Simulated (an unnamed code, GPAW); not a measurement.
# Cost against accuracy in the optics of HfS2 (model structure), part 2 of 2

How far do the settings move the optical read-outs of HfS2 (model structure)? The cell was made here by substitution or stacking, whether or not such a phase is known. The cell is first relaxed with the unnamed code.

GPAW 26.7.0; DFT, RPBE, plane-wave PAW (GPAW data sets), scalar-relativistic, RPA, optical limit.

So far. Step 7 (Fewer bands): The static polarisability goes from 3.36 to 3.30 Å. Step 8 (Scissors of 2 eV): The static polarisability goes from 3.36 to 2.33 Å and the strongest peak goes from 6.22 to 8.21 eV.

## (9) Coarser mesh, 14×14×1

A change of the response mesh tests the sum over the zone.

This step: DFT, RPBE, plane-wave PAW (GPAW data sets), scalar-relativistic, bands at fixed density (GPAW 26.7.0).

nscf.py

```python
from ase.dft.bandgap import bandgap
from gpaw import GPAW, FermiDirac

calc = GPAW('gs.gpw').fixed_density(kpts={'size': (14, 14, 1), 'gamma': True}, nbands=55, convergence={'bands': 49},
                                    occupations=FermiDirac(0.001), txt='nscf.txt')
print('gap (eV)', bandgap(calc, output=None)[0])
print('direct gap (eV)', bandgap(calc, direct=True, output=None)[0])
print('top band over the Fermi level (eV)', min(calc.get_eigenvalues(kpt=k)[48] for k in range(len(calc.get_ibz_k_points()))) - calc.get_fermi_level())
calc.write('full.gpw', mode='all')
```

Started as:

```
$ OMP_NUM_THREADS=1 python nscf.py
```

Numbers of over 12 decimals in the logs are rounded to 6 here.

What it wrote:

```text
Diagonalizing LCAO Hamiltonian
Converting LCAO to pw mode
convergence criteria:
- Maximum integral of absolute [eigenst]ate change: 4e-08 eV^2 / valence electron
maximum number of iterations: 150

SCF iterations
|iter     |      energy | eigst |  dens |
|iter:   1||             | +3.41 |       |
|iter:   2||             | +2.09 |       |
|iter:   3||             | +1.18 |       |
[...]
|iter:  14||             | -6.87 |       |
|iter:  15||             | -7.31 |       |
|iter:  16||             | -7.70c|       |
SCF steps: 16
  __  _  _
 | _ |_)|_||  |
 |__||  | ||/\| - 26.7.0

Versions:
  Python: 3.12.14
  ASE:    3.29.0
  Numpy:  2.5.5
  Scipy:  1.18.1
  Libxc:  7.0.0

Input parameters:
  mode=PW(ecut=400.0),
  convergence={'bands': 49},
  gpts=array([18, 18, 90]),
  kpts=MonkhorstPack(size=(14, 14, 1), gamma=True),
  maxiter=150,
  nbands=55,
  occupations=Occupations(name='fermi-dirac', width=0.001, fixmagmom=False),
  parallel={},
  xc=XC(name='RPBE')

--- standard output ---
gap (eV) 1.460431
direct gap (eV) 2.151023
top band over the Fermi level (eV) 17.490003
```

## (10) Dielectric function on the coarser mesh, 14×14×1

This step: DFT, RPBE, plane-wave PAW (GPAW data sets), scalar-relativistic, RPA, optical limit (GPAW 26.7.0).

df.py

```python
from gpaw.response.df import DielectricFunction

df = DielectricFunction('full.gpw', frequencies={'type': 'nonlinear', 'domega0': 0.03, 'omega2': 8},
                        ecut=30,
                        eta=0.2,
                        nbands=49,
                        truncation='2D',
                        txt='df.txt')
for direction in ['x']:
    df.get_polarizability(xc='RPA', direction=direction, filename=f'df_{direction}.csv')
```

Started as:

```
$ OMP_NUM_THREADS=1 python df.py
```

What it wrote:

```text
Using integrator: PointIntegrator
NonLinearFrequencyDescriptor(from 0.000 to 83.625 eV, 524 points)
Nonperiodic BCs:  [False False  True]
Using integrator: PointIntegrator
NonLinearFrequencyDescriptor(from 0.000 to 83.625 eV, 524 points)
Nonperiodic BCs:  [False False  True]

Calculating chi0 body with:
    Ground state adapter containing:
    Number of spins: 1
    Number of kpoints: 196
    Number of irreducible kpoints: 57
    Number of completely occupied states: 12
    Number of partially occupied states: 12

    Linear response parametrization:
    q_c: [0.0, 0.0, 0.0]
[...]
Calculating chi0 optical extensions with:
    Ground state adapter containing:
    Number of spins: 1
    Number of kpoints: 196
    Number of irreducible kpoints: 57
    Number of completely occupied states: 12
    Number of partially occupied states: 12

    Linear response parametrization:
    Number of frequency points: 524
    Planewave cutoff: 30.0
    Number of bands: 49
    Number of planewaves: 83
    Broadening (eta): 0.2
Integrating chi0 head and wings.

Symmetries of q_c:
    Direct symmetries (Uq -> q): 2
    Indirect symmetries (TUq -> q): 2
In total 4 allowed symmetries.

57 groups of equivalent kpoints. 70.918367% reduction.

Integral kind: spectral function wings
```

Read-outs, printed or worked out from the files:

| Item | Value |
| --- | --- |
| static polarisability along x | 3.368 Å |

The sum runs over mesh points 0.14 Å⁻¹ apart with no interpolation, so peaks are partly noise of the mesh and static values carry its error.

The runs together. Table of absorbance of the free sheet by photon energy; read off at these points:

```csv
photon energy (eV),base run (%),"dielectric function on the coarser mesh, 14×14×1 (%)"
0.00,0,0
0.50,0.0175,0.0176
1.00,0.0856,0.0866
1.50,0.294,0.300
2.00,1.32,1.39
2.50,7.09,7.25
2.78,9.86,8.39
3.00,7.31,9.04
3.50,4.38,3.73
4.00,3.54,3.51
4.50,4.73,4.75
5.00,6.76,6.77
5.50,10.6,10.5
6.00,12.0,12.2
6.18,13.0,13.0
6.23,13.1,12.9
6.50,11.7,11.9
7.00,12.0,12.1
7.50,9.27,9.03
8.00,8.84,8.99
8.50,8.40,8.37
9.00,8.59,8.72
9.50,8.43,8.54
10.00,7.68,7.43
10.50,5.76,5.83
11.00,4.76,4.74
11.50,4.02,3.96
12.00,4.38,4.38
12.50,4.88,4.82
13.00,5.13,5.04
13.50,5.65,5.60
14.00,5.70,5.68
14.50,5.24,5.22
15.00,5.30,5.36
15.50,5.28,5.18
16.00,4.80,4.83
16.50,3.91,3.83
17.00,3.57,3.71
```

The static polarisability hardly moves (3.362 to 3.368 Å).

## (11) Runs side by side

The series side by side:

```csv
no.,run,static polarisability along x (Å)
1,"dielectric function, RPA",3.362
2,"broadening, 0.02 eV (k not converged)",3.372
3,fewer bands,3.302
4,scissors of 2 eV,2.325
5,"dielectric function on the coarser mesh, 14×14×1 (k not converged)",3.368
```

## (12) Results

```yaml
static_polarisability_along_x: 3.36 Å
strongest_absorbance_peak: 6.22 eV
peak_absorbance: 13.1 %
```

What this shows: The static polarisability moves most in “scissors of 2 eV” (-31 %) and “fewer bands” (-2 %). It changes by under 1 % in “broadening, 0.02 eV” and “dielectric function on the coarser mesh, 14×14×1”. In the base run the highest peak of the absorbance is 13.1 % of normally incident light, at 6.22 eV (E ∥ x, up to 17 eV). Across the runs of step 11 the static polarisability along x runs from 2.33 Å (scissors of 2 eV) to 3.37 Å (broadening, 0.02 eV (k not converged)). Excitons and phonon-assisted transitions are missing; RPBE gaps are as a rule too small, which pulls the onset down and the polarisability up. Spin-orbit coupling is left out although heavy atoms are present. The sum runs over mesh points, so small or evenly spaced maxima can still be ripples of the mesh. The curves end at 17 eV, about where the summed bands run out. GPAW gives the polarisability directly, with the Coulomb interaction cut off across the sheet. In this version of GPAW the matrix elements of the optical limit are incomplete, which can lower ε − 1 by up to a tenth where first-row anions or d states rule, and shift it by more in d metals.

[Machine, clock and banner lines and Python warnings are left out of the logs.]

[Logs are printed without paths, hosts, clocks, repeated set-up lines and the standing remarks that a program may print on its own settings, such as how far it seeks lower states.]

[Hosts, paths, dates, database ids (printed as entryN), source tags and the programs' standing remarks are cut or masked in the printed files.]
